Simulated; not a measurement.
# Cs2CrCl4: parallel and opposed starts, part 2 of 2

Does Cs2CrCl4 prefer parallel or opposed moments?

Plane-wave spin-polarised DFT; first run at PBEsol with U = 3.5 eV on Cr d; each input names its own settings.

So far, largest site moment (μB): step 2 (start 1: ferro +) 3.50.

## (3) Start 2: antiferro q=(0,0,1/2) +− (continued)

Level of this step: PBEsol with U = 3.5 eV on Cr d; plane-wave spin-polarised DFT, collinear, default PAW files, self-consistent single point.

Site moment by atom:

```
atom  site moment (μB)
 Cs1              0.00
 Cs2              0.00
 Cs3              0.00
 Cs4              0.00
 Cr5              3.46
 Cr6             -3.46
 Cl7              0.00
 Cl8              0.00
 Cl9              0.00
Cl10              0.00
Cl11             -0.02
Cl12              0.02
Cl13             -0.02
Cl14              0.02
```

The run ends antiferromagnetic, with moments up to 3.46 μB, 4.53 meV an atom above the first run in free energy.

## (4) Start 3: antiferro q=(0,1/2,0) +−

A self-consistent run from these starting moments shows which magnetic state they lead to.

The shells start from the occupation matrices of the lowest run so far, in the hope that the orders share one orbital state.

This order needs a doubled cell of 14 atoms.

This run holds the same structure in another cell (b 9.153 → 18.306 Å, c 18.306 → 9.153 Å).

File input.yaml:

```yaml
crystal:
  lattice:
    - [-2.5538807665, 2.5538807665, 8.4102168782]
    - [5.107761533, -5.107761533, 16.8204337564]
    - [2.5538807665, 2.5538807665, -8.4102168782]
  atoms:
    - { symbol: Cs, position: [0.3574136, 0.1787068, 0.0] }
    - { symbol: Cs, position: [0.3574136, 0.6787068, 0.0] }
    - { symbol: Cs, position: [0.6425864, 0.3212932, 0.0] }
    - { symbol: Cs, position: [0.6425864, 0.8212932, 0.0] }
    - { symbol: Cr, position: [0.0, 0.0, 0.0], spin: 3.0 }
    - { symbol: Cr, position: [0.0, 0.5, 0.0], spin: -3.0 }
    - { symbol: Cl, position: [0.0, 0.25, 0.5] }
    - { symbol: Cl, position: [0.0, 0.75, 0.5] }
    - { symbol: Cl, position: [0.5, 0.0, 0.5] }
    - { symbol: Cl, position: [0.5, 0.5, 0.5] }
    - { symbol: Cl, position: [0.85425954, 0.42712977, 0.0] }
    - { symbol: Cl, position: [0.85425954, 0.92712977, 0.0] }
    - { symbol: Cl, position: [0.14574046, 0.07287023, 0.0] }
    - { symbol: Cl, position: [0.14574046, 0.57287023, 0.0] }
magnetization:
  spin_polarized: true
kpoints:
  mp_grid: { grid: [6, 3, 6] }
hamiltonian:
  xc: pbesol
  hubbard:
    occupation_matrices:
      a2_more:
        matrix:
          - [0.3124, 0.0, 0.0, 0.0, 0.0]
          - [0.0, 0.9924, 0.0, 0.0, 0.0]
          - [0.0, 0.0, 0.9924, 0.0, 0.0]
          - [0.0, 0.0, 0.0, 0.9535, 0.0]
          - [0.0, 0.0, 0.0, 0.0, 0.9939]
      a2_less:
        matrix:
          - [0.1335, 0.0, 0.0, 0.0, 0.0]
          - [0.0, 0.0398, 0.0, 0.0, 0.0]
          - [0.0, 0.0, 0.0398, 0.0, 0.0]
          - [0.0, 0.0, 0.0, 0.0894, 0.0]
          - [0.0, 0.0, 0.0, 0.0, 0.0324]
    sites:
      - { site: 4, l: d, u_eff: 3.5, starting_ns: [{ spin: up, occupation_matrix: a2_more }, { spin: down, occupation_matrix: a2_less }] }
      - { site: 5, l: d, u_eff: 3.5, starting_ns: [{ spin: up, occupation_matrix: a2_less }, { spin: down, occupation_matrix: a2_more }] }
    projectors: ortho-atomic
scf:
  occupations: { method: fermi_dirac, width: 0.02 }
  lower_state_search: "off"
checkpoint:
  write: ground.run
  compress: false
  write_wavefunctions: false
  write_every: 100000
```

On the command line:

```console
$ dft run input.yaml --threads 4 --pin off --max-ram 8192MiB --backend cpu --events-out ev --progress --plain --runs-dir out
```

Numbers of over 12 decimals in the logs are rounded to 6 here.

What it wrote:

```text
[...]
Crystal: 14 atoms, lattice volume = 438.832 Å³
Basis set: ecut = 420 eV, 8569 PW (Γ), FFT grids on a1+a3, a2+2a3, a3
Bands: 77, of which v1, the nominal top of the filled ones, is band 60 counted from 1 (59 counted from 0)
Symmetry: 4 space group operations
[...]
k-points: 34 of 108
[...]
Starting moments: Σ|m| = 6 μB on 2 of 14 sites
[...]
Free energy (F): -37547.319347 eV
[...]
Internal energy: -37547.319347 eV  (E = F + TS)
E sigma→0 (E₀):  -37547.319347 eV
Fermi energy:    5.087478 eV
[...]
--- Specified on-site occupations, and those of the state reported ---
  electrons in the specified blocks: 9.1590 specified, 9.1413 found
[...]
Occupation matrices written to <dir>
[key lines of the parts left out:]
SCF converged after 15 iterations
Magnetization: 0.0000 μB (60.0000 up, 60.0000 down)
```

Wall time 36 s (4 threads of Arm Neoverse V2, shared host); peak memory 2.4 GiB.

Site moment by atom:

```csv
atom,site moment (μB)
Cs1,0.00
Cs2,0.00
Cs3,0.00
Cs4,0.00
Cr5,3.48
Cr6,-3.48
Cl7,0.00
Cl8,0.00
Cl9,0.00
Cl10,0.00
Cl11,0.02
Cl12,-0.02
Cl13,-0.02
Cl14,0.02
```

The run ends antiferromagnetic, with moments up to 3.48 μB, 2.05 meV an atom above the first run in free energy.

## (5) Ranking

Lowest of the starts tried; no proof of the ground state. Ranking, by row:

```
             typed order        final state  order kept  energy over the lowest (meV an atom)  energy (meV a magnetic atom)  largest moment (μB)  net moment (μB a cell)  atoms
                 ferro +      ferromagnetic         yes                                     0                             0                3.503                       4      7
antiferro q=(0,1/2,0) +-  antiferromagnetic         yes                                 2.055                         14.38                3.476                       0     14
antiferro q=(0,0,1/2) +-  antiferromagnetic         yes                                 4.532                         31.73                3.456                       0     14
```

## (6) Do the couplings give these energies?

Couplings from a run on the lowest state (constrained moments), for some of the shells:

| pair | distance (Å) | mean J (meV) | range within the shell (meV) |
| --- | --- | --- | --- |
| Cr–Cr | 5.11 | 6.83 | 0 |
| Cr–Cr | 7.22 | 0.149 | 0 |
| Cr–Cr | 9.15 | 0.0106 | 0 |
| Cr–Cr | 10.22 | -0.138 | 0 |

With E = −Σ J e·e over ordered pairs, summed pair by pair out to 11.42 Å, the orders cost (meV a magnetic atom):

| typed order | self-consistent | from the couplings |
| --- | --- | --- |
| ferro + | 0.0 | 0.0 |
| antiferro q=(0,1/2,0) +- | 14.4 | 28.8 |
| antiferro q=(0,0,1/2) +- | 31.7 | 55.2 |

## (7) Results

* lowest state found: ferromagnetic (typed ferro +)
* largest site moment in that state: 3.50 μB
* net moment a cell in that state: 4 μB
* next state: antiferromagnetic, 14.4 meV a magnetic atom higher

In words: Of the runs that finished, the ferromagnetic state from the start «ferro +» lies lowest, with moments up to 3.50 μB, 14 meV a magnetic atom below the next, an antiferromagnetic state. The moments on Cr change by no more than 2 % between the orders, so they keep their size. The couplings rank the orders as the self-consistent runs do; the largest miss is 23.5 meV, on an order at 31.7 meV.

Caveats: Only the starts of this study were tried, which is no proof of the ground state: further patterns and wavevectors are not in the ranking. The cell is a computed entry of a database, at its computed volume; whether it is the phase that this substance takes at low temperature was not checked, so the results belong to this structure alone.

[Logs and program files are shortened in this print: banners, set-up blocks, solver, clock and traceback lines can be left out without a mark of their own.]

[Logs are printed without paths, hosts, clocks, repeated set-up lines and the standing remarks that a program may print on its own settings, such as how far it seeks lower states.]

[Hosts, paths, dates, database ids (printed as entryN), source tags and the programs' standing remarks are cut or masked in the printed files.]

[Where a cell is said to come from a database of computed structures, the database is the Materials Project.]
